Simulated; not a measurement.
# SnO2 (P4_2/mnm): V_O-H2, q = 0, part 2 of 2

Aim: the structure, spin and electronic states of V_O-H2 in SnO2 (P4_2/mnm) with charge 0. The model is a cell of 72 host atoms with 1 O taken out and 2 H put in.

Plane-wave PAW DFT, r2SCAN; relaxation and single points of a defect supercell.

So far. Step 2 (Relaxing the atoms, r2SCAN): Neighbours of the added atoms: H72: H73 0.89, Sn25 1.95, Sn61 2.26 Å; H73: H72 0.89, Sn67 1.89, Sn25 2.43 Å.

### Step 3. Single point

Level of this step: plane-wave PAW DFT, r2SCAN; single point of a neutral defect supercell on the structure relaxed with r2SCAN; PAW set soft_1.

Defect states can disperse in a cell of this size, so the energy is taken again at a 2×2×2 shifted mesh, on the relaxed structure. This run also reports how far each state near the gap is spread, and the spin density at the nuclei.

The sampling is now a 2×2×2 shifted mesh.

q0_M2.point/input.yaml reads:

```yaml
crystal:
  checkpoint: "../q0_M2.relax.run"
  host: checkpoint
basis:
  ecutwfc: 500
  xc_grid: 2
hamiltonian:
  xc: r2scan
  pseudopotentials: { kind: paw, paw: { folder: soft_1 } }
kpoints:
  mp_grid: { grid: [2, 2, 2], shift: [0.5, 0.5, 0.5] }
magnetization:
  spin_polarized: true
  initial_magnetization: 2
  spin_locking: { lock_magnetization: hard }
scf:
  occupations: { method: fermi_dirac, width: 0.01 }
  max_iter: 60
output:
  forces: true
  eigenvalues: true
  charged_corrections:
    epsilon: [4.6, 4.6, 4.91]
    static_epsilon: [13.48, 13.48, 10.42]
    defect_position: [0.402971, 0.597029, 0.5]
  eigenstates: { localisation: true }
  populations: true
  efg: {}
  band_densities: [{ bands: [v1, v1] }, { bands: [c1, c1] }]
  write_density: true
  write_potential: true
  volumetric_format: npy
checkpoint:
  read: "../q0_M2.relax.run"
  write: "../q0_M2.point.run"
  compress: false
  write_wavefunctions: false
  write_every: 100000
```

Started as:

```bash
$ dft run input.yaml --threads 8 --pin off --max-ram 15073MiB --backend cpu --events-out ev --progress --plain --runs-dir out
```

Numbers of over 12 decimals in the logs are rounded to 6 here.

The program printed:

```text
[...]
crystal.checkpoint: the structure is that of <dir>, a `relax` run, at its step 11: its result, under r2scan at a charge of 0 e; 73 atoms read, 0 with a starting moment; crystal.structure_sha256 for this input is
Sn: output.efg is read without spin–orbit coupling, which moves field gradients at and beside such atoms by some per cent and up to a factor of two; PAW files take it under magnetization.noncollinear and magnetization.spin_orbit
[...]
Crystal: 73 atoms, lattice volume = 869.415 Å³
Basis set: ecut = 500 eV, 22119 PW (Γ), exchange–correlation on 144×144×144 points (8 copies of the dense FFT grid, shifted against one another)
Bands: 384, of which v1, the nominal top of the filled ones, is band 310 counted from 1 (309 counted from 0)
Symmetry: 1 space group operations
[...]
k-points: 4 of 8 (time reversal used)
[...]
Stability of the state it starts from, as read at its close in the collinear treatment: not read, because the mixer in use, unlike msr1, does not test its closes by its own steps (another_mixer); its run was given moments
Starting moments: Σ|m| = 2 μB on 73 of 73 sites; this step starts from the density that it was given
[...]
SCF iter   9: F=-171689.671837 eV  HF=-171689.671837 eV  |F-HF|=2.12e-8  |Δ(HF+E_count)|=   9.52e-8  Δρ=1.24e-6 (↑1.24e-6 ↓1.13e-6)  dr2=2.75e-8  dr2_τ=3.16e-10  dr2_m=3.57e-10  M=2.000 μB ∫|m|=2.098 μB  ethr=1.61e-11  ⟨swp⟩=13.0  Hψ=20582  notcnv=0
SCF 1 converged in 9 iterations: F = -171689.671837 eV  dr2 = 2.75e-8
[...]
this state was not tested for a lower state beside it, because the mixer in use, unlike msr1, does not test its closes by its own steps (another_mixer; see scf.mixing.algorithm and scf.lower_state_search)
SCF converged after 9 iterations
Magnetization: 2.0000 μB (311.0000 up, 309.0000 down)
Absolute magnetization: 2.0891 μB (∫|ρ↑−ρ↓|, with the PAW one-centre terms)
[...]
Per-site moments (μB) at R_I (Å): [(0.00859952, 0.847524), (0.00745809, 0.847031), (0.00957042, 0.847524), [... 70 left out ...]
Free energy (F): -171689.671837 eV
[...]
Internal energy: -171689.671837 eV  (E = F + TS)
E sigma→0 (E₀):  -171689.671837 eV
Fermi energy:    11.691726 (↑ 12.205010, ↓ 10.104448) eV
[...]
--- Forces (eV/Å), atoms counted from 1 ---
  atom   1  Sn    -0.00757824     0.02559257     0.01602633
  atom   2  Sn    -0.00516758    -0.00566458     0.00661918
  [... 9 atoms left out ...]
  atom  12  O     -0.03561301    -0.06765972    -0.02291642
  [... 12 atoms left out ...]
  atom  25  Sn    -0.00019419    -0.02465146     0.01041975
  [... 8 atoms left out ...]
  atom  34  O      0.01242878     0.01086150     0.01565337
  atom  35  O      0.00772375     0.02156304     0.00612148
  [... 8 atoms left out ...]
  atom  44  O      0.02295747    -0.03523305     0.02580705
  [... 16 atoms left out ...]
  atom  61  Sn    -0.03976019     0.06194761     0.02403904
  [... 2 atoms left out ...]
  atom  64  O      0.04479801     0.03969600     0.01245656
  [... 2 atoms left out ...]
  atom  67  Sn    -0.01543348     0.03260675    -0.03097653
  [... 4 atoms left out ...]
  atom  72  H      0.04896349    -0.06049249    -0.07668173
  atom  73  H     -0.02424310     0.03054515     0.08413332
  max |Σ_I F_I| component: 1.23e-3 eV/Å
--- PAW observables at the nuclei: V_zz in 10²¹ V/m², potentials from the cell's mean, atoms counted from 1 ---
  [... 22 lines on atoms farther from the defect left out ...]
  atom  12  O  V_zz =   -10.663493   η = 0.3670   by run symmetry: allowed
            electrostatic potential = -626.813927 V   contact ρ = 2156.115217 e/Å³   contact ρ_s (e/Å³): all electrons +0.633445, valence +0.618421
  [... 24 lines on atoms farther from the defect left out ...]
  atom  25  Sn V_zz =    +5.135733   η = 0.9947   by run symmetry: allowed
[...]
atom  34  O  V_zz =   -10.012504   η = 0.1971   by run symmetry: allowed
[...]
atom  35  O  V_zz =   -10.022262   η = 0.1896   by run symmetry: allowed
[...]
atom  44  O  V_zz =   -11.409824   η = 0.2577   by run symmetry: allowed
[...]
atom  61  Sn V_zz =   +12.182635   η = 0.0081   by run symmetry: allowed
[...]
atom  64  O  V_zz =   -10.648703   η = 0.3635   by run symmetry: allowed
[...]
atom  67  Sn V_zz =   -10.676203   η = 0.5044   by run symmetry: allowed
[...]
atom  72  H  V_zz =    +1.053823   η = 0.9654   by run symmetry: allowed
[...]
atom  73  H  V_zz =    +1.481991   η = 0.2215   by run symmetry: allowed
[...]
--- Band table (eV; the first three rows and the last of 8) ---
[...]
[... further k-points left out ...]
--- Löwdin populations: 73 sites ---
  site symbol       q [e]    m [muB]
     0     Sn     12.1685     0.0277
     1     Sn     12.1554     0.0245
  [... 9 atoms left out ...]
    11      O      6.8592     0.0104
  [... 12 atoms left out ...]
    24     Sn     12.2402     0.0958
  [... 8 atoms left out ...]
    33      O      6.8581     0.0168
    34      O      6.8582     0.0173
  [... 8 atoms left out ...]
    43      O      6.8443     0.0641
  [... 16 atoms left out ...]
    60     Sn     12.2112     0.0642
  [... 2 atoms left out ...]
    63      O      6.8596     0.0106
  [... 2 atoms left out ...]
    66     Sn     12.3612     0.2506
  [... 4 atoms left out ...]
    71      H      1.0634     0.1826
    72      H      1.0487     0.1198
  spilling = 0.005049 (of n_electrons = 620.000000)
--- Band densities, each state counted as filled ---
  window                                       electrons  max residual (eV)  cut levels
  bands: [v1, v1]                    1.000000 + 1.000000             1.4e-4           0
  bands: [c1, c1]                    1.000000 + 1.000000             1.8e-4           0
```

Elapsed: 3.5 min, on 8 threads of Arm Neoverse V2, shared host; peak memory 11 GiB; 27 min of CPU time.

The column dr2 measures how far the density is from self-consistency, as an energy; F and HF (Harris–Foulkes) agree once it is small.

Under r2SCAN at a 2×2×2 shifted mesh the largest force component on this structure is 0.08 eV/Å.

From eigenstates.tsv, first k-point; energies on the run's zero. The participation number counts the atoms that a state is spread over, of 73; bands count from 0.

```tsv
spin	band	energy (eV)	occupation	participation	largest share on	share
down	303	8.291	1.00	32.1	O10	0.06
down	304	8.316	1.00	32.1	O65	0.07
down	305	8.390	1.00	29.1	O71	0.07
down	306	8.409	1.00	30.3	O57	0.07
down	307	8.417	1.00	31.9	O15	0.07
down	308	8.721	1.00	43.8	O68	0.03
down	309	11.669	0.00	24.3	H73	0.11
down	310	11.926	0.00	39.3	H73	0.08
down	311	12.716	0.00	19.8	Sn61	0.15
down	312	13.420	0.00	67.1	Sn61	0.02
down	313	13.641	0.00	59.9	Sn7	0.03
up	305	8.363	1.00	28.6	O5	0.07
up	306	8.381	1.00	28.3	O57	0.07
up	307	8.390	1.00	31.8	O15	0.07
up	308	8.694	1.00	43.5	O68	0.03
up	309	10.707	1.00	9.7	H73	0.20
up	310	11.773	1.00	69.4	Sn61	0.02
up	311	12.507	0.00	19.0	Sn61	0.15
up	312	13.344	0.00	67.7	Sn61	0.02
up	313	13.551	0.00	60.2	Sn7	0.04
up	314	13.726	0.00	58.0	Sn37	0.04
up	315	14.004	0.00	61.6	Sn19	0.03
```

Under r2SCAN at the first k-point of a 2×2×2 shifted mesh, the highest filled state is spin up, spread over 69 of 73 atoms, and the lowest empty one, 0.10 eV below it, is spin down, spread over 24 of 73 atoms.

Valence electrons by atom (Löwdin), nearest atoms first, with the excess over far atoms of the same element, which can also hold differences between inequivalent host sites (the log counts sites from 0):

```tsv
atom	distance from the centre (Å)	electrons	excess
H73	0.36	1.049	-
H72	0.56	1.063	-
Sn67	2.22	12.361	0.203
Sn61	2.25	12.211	0.053
Sn25	2.28	12.240	0.082
O44	2.61	6.844	-0.020
O12	2.85	6.859	-0.005
O64	2.85	6.860	-0.005
```

The largest moments in the atoms' spheres: O44 0.06, O18 0.06, O70 0.06, O33 0.05, O29 0.05, O28 0.05 μB.

Isotropic hyperfine couplings from the contact spin densities (Fermi contact term with core polarisation, no dipolar part), the largest:

```tsv
atom	isotope	distance from the centre (Å)	contact spin density (e/Å³)	A (MHz)
Sn67	119Sn	2.22	27.5	-3416.8
Sn25	119Sn	2.28	12.6	-1560.8
Sn61	119Sn	2.25	10.2	-1260.6
Sn1	119Sn	4.81	5.99	-744.2
Sn8	119Sn	5.71	5.97	-741.0
Sn54	119Sn	4.81	5.86	-727.5
Sn42	119Sn	4.67	5.69	-706.7
Sn19	119Sn	3.80	5.51	-683.8
Sn7	119Sn	3.62	5.49	-682.1
Sn60	119Sn	3.62	5.39	-669.6
```

Spin density in the ab plane at fractional z = 0.500, through the centre, with atoms of Sn and O and H within 0.45 Å of it.

Values in e/Å³, 13 rows by 16 columns, each cell a mean:
```
0.00 0.01 0.00 0.00 0.00 0.00 0.00 0.00 0.00 0.01 0.00 0.00 0.00 0.00 0.00 0.00
0.00 0.01 0.00 0.00 0.00 0.00 0.00 0.00 0.00 0.01 0.00 0.00 0.00 0.00 0.00 0.00
0.00 0.00 0.00 0.00 0.00 0.01 0.00 0.00 0.00 0.00 0.00 0.00 0.00 0.00 0.00 0.00
0.00 0.00 0.00 0.01 0.01 0.04 0.02 0.00 0.00 0.00 0.00 0.00 0.00 0.00 0.00 0.00
0.00 0.00 0.00 0.01 0.03 0.06 0.02 0.00 0.00 0.00 0.00 0.00 0.00 0.00 0.01 0.00
0.00 0.00 0.00 0.00 0.00 0.00 0.01 0.02 0.01 0.00 0.00 0.00 0.00 0.00 0.01 0.00
0.00 0.00 0.00 0.00 0.00 0.00 0.01 0.02 0.00 0.01 0.00 0.00 0.00 0.00 0.00 0.00
0.00 0.02 0.00 0.00 0.00 0.00 0.00 0.00 0.01 0.11 0.02 0.00 0.00 0.00 0.00 0.00
0.00 0.00 0.00 0.00 0.00 0.00 0.00 0.00 0.00 0.01 0.01 0.01 0.00 0.00 0.00 0.00
0.00 0.00 0.00 0.00 0.00 0.00 0.00 0.00 0.00 0.00 0.00 0.00 0.00 0.00 0.00 0.00
0.00 0.00 0.00 0.00 0.00 0.00 0.00 0.00 0.00 0.00 0.00 0.00 0.00 0.00 0.00 0.00
0.00 0.00 0.00 0.00 0.00 0.00 0.01 0.00 0.00 0.00 0.00 0.00 0.00 0.00 0.01 0.00
0.00 0.00 0.00 0.00 0.00 0.00 0.00 0.00 0.00 0.00 0.00 0.00 0.00 0.00 0.00 0.00
```
Columns run along a (9.5 Å), rows up along b (9.5 Å). Atoms in or near the plane, at fractional coordinates: Sn at (0.25, 0.25), O at (0.10, 0.40), O at (0.40, 0.10), Sn at (0.23, 0.77), O at (0.09, 0.91), Sn at (0.75, 0.25), O at (0.60, 0.40), O at (0.90, 0.10), Sn at (0.75, 0.75), O at (0.60, 0.90), O at (0.90, 0.60), H at (0.38, 0.63), H at (0.41, 0.59).

Electrostatic potential energy in the ab plane at fractional z = 0.500, through the centre, with atoms of Sn and O and H within 0.45 Å of it. With pseudopotentials it is smooth inside the atoms' cores, unlike the true potential.

Values in eV, 13 rows by 16 columns, each cell a mean:
```
  0 -20  -1  14  14  14  13  12   6 -15  -1  15  15  15  13  12
  3 -20  -9  -3  -2   9  13  14   5 -22 -12   5   2   9  13  14
 15  10 -11   1  -4  -6  12  15  15  11  -1  -9  -4 -10  10  15
 15  11  -8  -5  -8  -4  11  14  15  12  -3  -6   3 -12  10  15
 14  13   9   2   3   6   1  11  13  13   9  -1  -4  -1 -17   0
 12  13  14  14  13  11   0   7  12  13  14  14  14   3 -22  -7
 10   4  11  16  15  14  12  11  10   4  11  16  16  15  12  10
  1 -27 -14  12  12  13  13  13   1 -27 -14  12  12  13  13  13
 13  -4  -2  -8 -10   1  12  15  12  -4  -2  -8 -10   1  12  15
 16  13  -6   0   9 -13  10  15  16  12  -6  -1  10 -14  10  15
 15  13   2 -12 -10  -5   2  12  15  13   3 -12 -10  -5   1  12
 13  13  12   9   9  -4 -27 -10  13  13  12   9   9  -5 -27  -9
 11  12  14  15  15  11  -4   4  11  12  15  15  15  11  -3   5
```
Columns run along a (9.5 Å; values clipped at the 3rd and 97th percentile), rows up along b (9.5 Å). Atoms in or near the plane, at fractional coordinates: Sn at (0.25, 0.25), O at (0.10, 0.40), O at (0.40, 0.10), Sn at (0.23, 0.77), O at (0.09, 0.91), Sn at (0.75, 0.25), O at (0.60, 0.40), O at (0.90, 0.10), Sn at (0.75, 0.75), O at (0.60, 0.90), O at (0.90, 0.60), H at (0.38, 0.63), H at (0.41, 0.59).

Valence density in the ab plane at fractional z = 0.500, through the centre, with atoms of Sn and O and H within 0.45 Å of it. It is the smooth field of the valence electrons, not physical close to the nuclei.

Ten even steps from '0' (0 e/Å³) to '9' (11 e/Å³), each cell a mean:
```
012100000000000110000000000
036410000000001353000000000
025310000000001453000000000
001101110000000121000000000
000014751000000000034300000
000016972000000000169720000
000003531000000000147510000
000000000000000000011100000
000000000000000000000002330
000000000000000000000003641
000000000000000000000001320
000000000000000000000000000
001100000000000110000000000
024410000000001353000000000
025510000000001453000000000
001100000000000111000000000
000001441000000000024300000
000004884000000000169720000
000003773000000000157510000
000000110000000000012100000
000000000133100000000002420
000000000256200000000003641
000000000123100000000001320
000000000000000000000000000
```
Columns run along a (9.5 Å), rows up along b (9.5 Å). Atoms in or near the plane, at fractional coordinates: Sn at (0.25, 0.25), O at (0.10, 0.40), O at (0.40, 0.10), Sn at (0.23, 0.77), O at (0.09, 0.91), Sn at (0.75, 0.25), O at (0.60, 0.40), O at (0.90, 0.10), Sn at (0.75, 0.75), O at (0.60, 0.90), O at (0.90, 0.60), H at (0.38, 0.63), H at (0.41, 0.59).

From the caveats of place-levels on the r2SCAN run of this state at a 2×2×2 shifted mesh, each cut to its opening words:

- charge 0 (2 μB): its displacements don't fall off away from the defect: farther atoms stand 0.039 Å off the host's places
- charge 0 (2 μB): its moments are held at its close (magnetization.spin_locking), by a field of 0.221 eV a Bohr magneton, and its energy and levels are of the state that this [...]
- charge 0 (2 μB): flagged: stability check not made

### Step 4. Summary of results

```yaml
charge: 0
total_moment: 2.00 μB, locked in the input
energy_over_the_lowest_state_of_this_charge_uncorrected: 1.49 eV
energy_gained_in_the_first_finished_relaxation_of_this_state_as_set_up: 3.87 eV, from the start as set up
largest_displacement_from_the_places_given_at_the_start: 0.41 Å
atoms_nearest_to_the_centre: H 0.36, H 0.56, Sn 2.22, Sn 2.25, Sn 2.28, O 2.61 Å
highest_filled_state_at_the_first_k_point: spin up, spread over 69 of 73 atoms
lowest_empty_state_at_the_first_k_point: 0.10 eV below it, spin down, spread over 24 of 73 atoms
largest_contact_hyperfine_coupling: -3417 MHz (119Sn, Sn67)
```

**Reading.** At charge 0 the cell relaxes by 3.87 eV from its start (a figure that depends in part on that start) in its first finished relaxation; after the last one (r2SCAN) atoms stand up to 0.41 Å from the places given at the start; at the first k-point the highest filled state is spread over 69 of 73 atoms and the lowest empty one lies 0.10 eV below it. place-levels (r2SCAN) holds charge 0 at 0 μB (lowest) and 2 μB (1.49 eV over the lowest), and puts (+1/0) at 1.31 eV above the valence top, with a gap of 1.80 eV. Another run of this charge, with another spin or start, lies 1.49 eV lower under r2SCAN at a 2×2×2 shifted mesh, so this is not the ground state. The energy fell by 3.868 eV from the randomly displaced start; against the sites as typed, H72 ends farthest off, by 0.41 Å, once the mean shift is taken out. Limits: r2SCAN makes the gap too small and tends to spread out bound carriers; spin–orbit coupling, which can matter with heavy atoms, is left out.

[Logs are printed without paths, hosts, clocks, repeated set-up lines and the standing remarks that a program may print on its own settings, such as how far it seeks lower states.]

[Hosts, paths, dates, database ids (printed as entryN), source tags and the programs' standing remarks are cut or masked in the printed files.]

[A defect's name tells the site on which it was built; relaxed atoms can leave that site.]

[For some hosts the program warned that the k-mesh of the response run may be too coarse for force constants and the static dielectric constant; such warnings are not shown here.]
